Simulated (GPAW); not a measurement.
## Energy-loss spectra of AlAs at finite momentum

What would EELS show for AlAs at finite q?

Calculated with GPAW 26.7.0; DFT, PBE, plane-wave PAW (GPAW data sets), scalar-relativistic, RPA, finite momentum transfer.

Report form: the programs' logs are mostly left out.

## (1) The starting structure

It takes space group F-43m (No. 216, cubic). The conventional cell has a = 5.661 Å, b = 5.661 Å, c = 5.661 Å, α = 90.00°, β = 90.00°, γ = 90.00°. As has 4 Al at 2.45 Å nearest. Nearest to Al lie 4 As at 2.45 Å. Farther neighbours are not listed.

Structure file:

```
As Al
1.0
     0.00000    2.83040    2.83040
     2.83040    0.00000    2.83040
     2.83040    2.83040    0.00000
As Al
1 1
Direct
  0.75000 0.75000 0.75000
  0.00000 0.00000 0.00000
```

## (2) Ground state

The self-consistent density comes first; it also tells whether there is a gap, which decides the occupations and the need for a Drude term.

This step: DFT, PBE, plane-wave PAW (GPAW data sets), scalar-relativistic, ground state (GPAW 26.7.0).

File gs.py:

```python
from ase import Atoms
from ase.dft.bandgap import bandgap
from gpaw import GPAW, PW, FermiDirac

atoms = Atoms(['As', 'Al'],
              cell=[[0.000000000000, 2.830400000000, 2.830400000000],
                    [2.830400000000, 0.000000000000, 2.830400000000],
                    [2.830400000000, 2.830400000000, 0.000000000000]],
              scaled_positions=[[0.750000000000, 0.750000000000, 0.750000000000],
                                [0.000000000000, 0.000000000000, 0.000000000000]],
              pbc=[True, True, True])
atoms.calc = GPAW(mode=PW(500), xc='PBE', kpts={'size': (7, 7, 7), 'gamma': True},
                  occupations=FermiDirac(0.05), maxiter=150, txt='gs.txt')
print('energy (eV)', atoms.get_potential_energy())
print('Fermi level (eV)', atoms.calc.get_fermi_level())
print('valence electrons', atoms.calc.get_number_of_electrons())
print('gap (eV)', bandgap(atoms.calc, output=None)[0])
print('direct gap (eV)', bandgap(atoms.calc, direct=True, output=None)[0])
atoms.calc.write('gs.gpw')
```

On the command line:

```bash
> OMP_NUM_THREADS=1 python gs.py
```

It took 3.8 s on 1 thread of Arm Neoverse V2, shared host; peak memory 0.13 GiB.

Numbers from this step:

- energy: -9.348 eV
- Fermi energy: 5.067 eV
- gap on the k-mesh: 1.542 eV
- direct gap on the mesh: 2.064 eV
- electrons: 8

There is a gap, 1.54 eV on this mesh (points off the mesh can give less).

## (3) Bands for the response

At the fixed density, many empty bands are solved on the mesh of the response, since the spectrum sums over them.

This step: DFT, PBE, plane-wave PAW (GPAW data sets), scalar-relativistic, bands at fixed density (GPAW 26.7.0).

File nscf.py:

```python
from ase.dft.bandgap import bandgap
from gpaw import GPAW, FermiDirac

calc = GPAW('gs.gpw').fixed_density(kpts={'size': (11, 11, 11), 'gamma': True}, nbands=34, convergence={'bands': 28},
                                    occupations=FermiDirac(0.001), txt='nscf.txt')
print('gap (eV)', bandgap(calc, output=None)[0])
print('direct gap (eV)', bandgap(calc, direct=True, output=None)[0])
print('top band over the Fermi level (eV)', min(calc.get_eigenvalues(kpt=k)[27] for k in range(len(calc.get_ibz_k_points()))) - calc.get_fermi_level())
calc.write('full.gpw', mode='all')
```

On the command line:

```bash
> OMP_NUM_THREADS=1 python nscf.py
```

It took 38 s on 1 thread; peak memory 0.18 GiB.

This step gave:

```
gap on the k-mesh : 1.477 eV
```

## (4) Loss at finite momentum

The inverse dielectric function at finite momentum is what electrons and inelastic X-rays measure.

This step: DFT, PBE, plane-wave PAW (GPAW data sets), scalar-relativistic, RPA, finite momentum transfer (GPAW 26.7.0).

File eels.py:

```python
import numpy as np
from gpaw.response.df import DielectricFunction

df = DielectricFunction('full.gpw', frequencies={'type': 'nonlinear', 'domega0': 0.03, 'omega2': 8},
                        ecut=60,
                        eta=0.2,
                        nbands=28,
                        txt='df.txt')
for i, q_c in enumerate([[0.0909090909, 0.0000000000, 0.0000000000], [0.2727272727, 0.0000000000, 0.0000000000], [0.5454545455, 0.0000000000, 0.0000000000]]):
    df.get_eels_spectrum(xc='RPA', q_c=np.array(q_c), filename=f'eels_{i}.csv')
```

On the command line:

```bash
> OMP_NUM_THREADS=1 python eels.py
```

The job ended after 22 s (1 thread; peak memory 0.27 GiB).

Numbers from this step:

* centre of weight of the strongest loss peak in the window: 15.96 eV

The momentum lies along (-0.58, 0.58, 0.58); shown as far as the bands summed reach, 29 eV. Table of loss function −Im 1/ε(q,E) by energy loss; read off at these points:

```
energy loss (eV)  q = 0.17 Å⁻¹  q = 0.52 Å⁻¹  q = 1.05 Å⁻¹
             0.0             0             0             0
             1.0       0.00212       0.00167       0.00114
             2.0       0.00491       0.00377       0.00265
             3.0        0.0151        0.0104       0.00708
             4.0        0.0424        0.0253        0.0164
             5.0        0.0746        0.0465        0.0331
             6.0         0.102        0.0799        0.0566
             7.0         0.138         0.113        0.0850
             8.0         0.217         0.146         0.134
             9.0         0.255         0.236         0.175
            10.0         0.306         0.260         0.212
            11.0         0.417         0.354         0.250
            12.0         0.571         0.571         0.353
            13.0         0.949         0.812         0.453
            14.0          1.95          1.23         0.538
            15.0          2.75          1.84         0.578
            15.8          3.09          2.07         0.764
            16.0          3.03          2.12         0.790
            17.0          2.68          2.63         0.985
            17.2          2.57          2.67          1.01
            18.0          1.87          2.16          1.17
            19.0          1.38          1.73          1.31
            20.0          1.01          1.43          1.55
            21.0         0.656          1.01          1.70
            22.0         0.521         0.750          1.81
            22.2         0.500         0.709          1.82
            23.0         0.410         0.610          1.26
            24.0         0.350         0.491         0.971
            25.0         0.362         0.383         0.720
            26.0         0.331         0.318         0.554
            27.0         0.252         0.232         0.407
            28.0         0.231         0.181         0.291
```

The loss function −Im 1/ε(q,E) (q = 0.17 Å⁻¹) has its highest peak at 15.8 eV.

## (5) Results

```json
{
  "centre of weight of the strongest loss peak in the window (loss at finite momentum, q = 0.17 per Å)": "16.0 eV"
}
```

In words: At q = 0.17 Å⁻¹ the loss function has distinct maxima near 15.8 eV. Heights and fine structure depend on the k-mesh and the broadening typed. The window ends at 29 eV, and stronger loss can lie above it. Excitons are missing, and the PBE gap sets the onset of loss too low as a rule.

[Machine, clock and banner lines and Python warnings are left out of the logs.]

[Logs are printed without paths, hosts, clocks, repeated set-up lines and the standing remarks that a program may print on its own settings, such as how far it seeks lower states.]

[Hosts, paths, dates, database ids (printed as entryN), source tags and the programs' standing remarks are cut or masked in the printed files.]
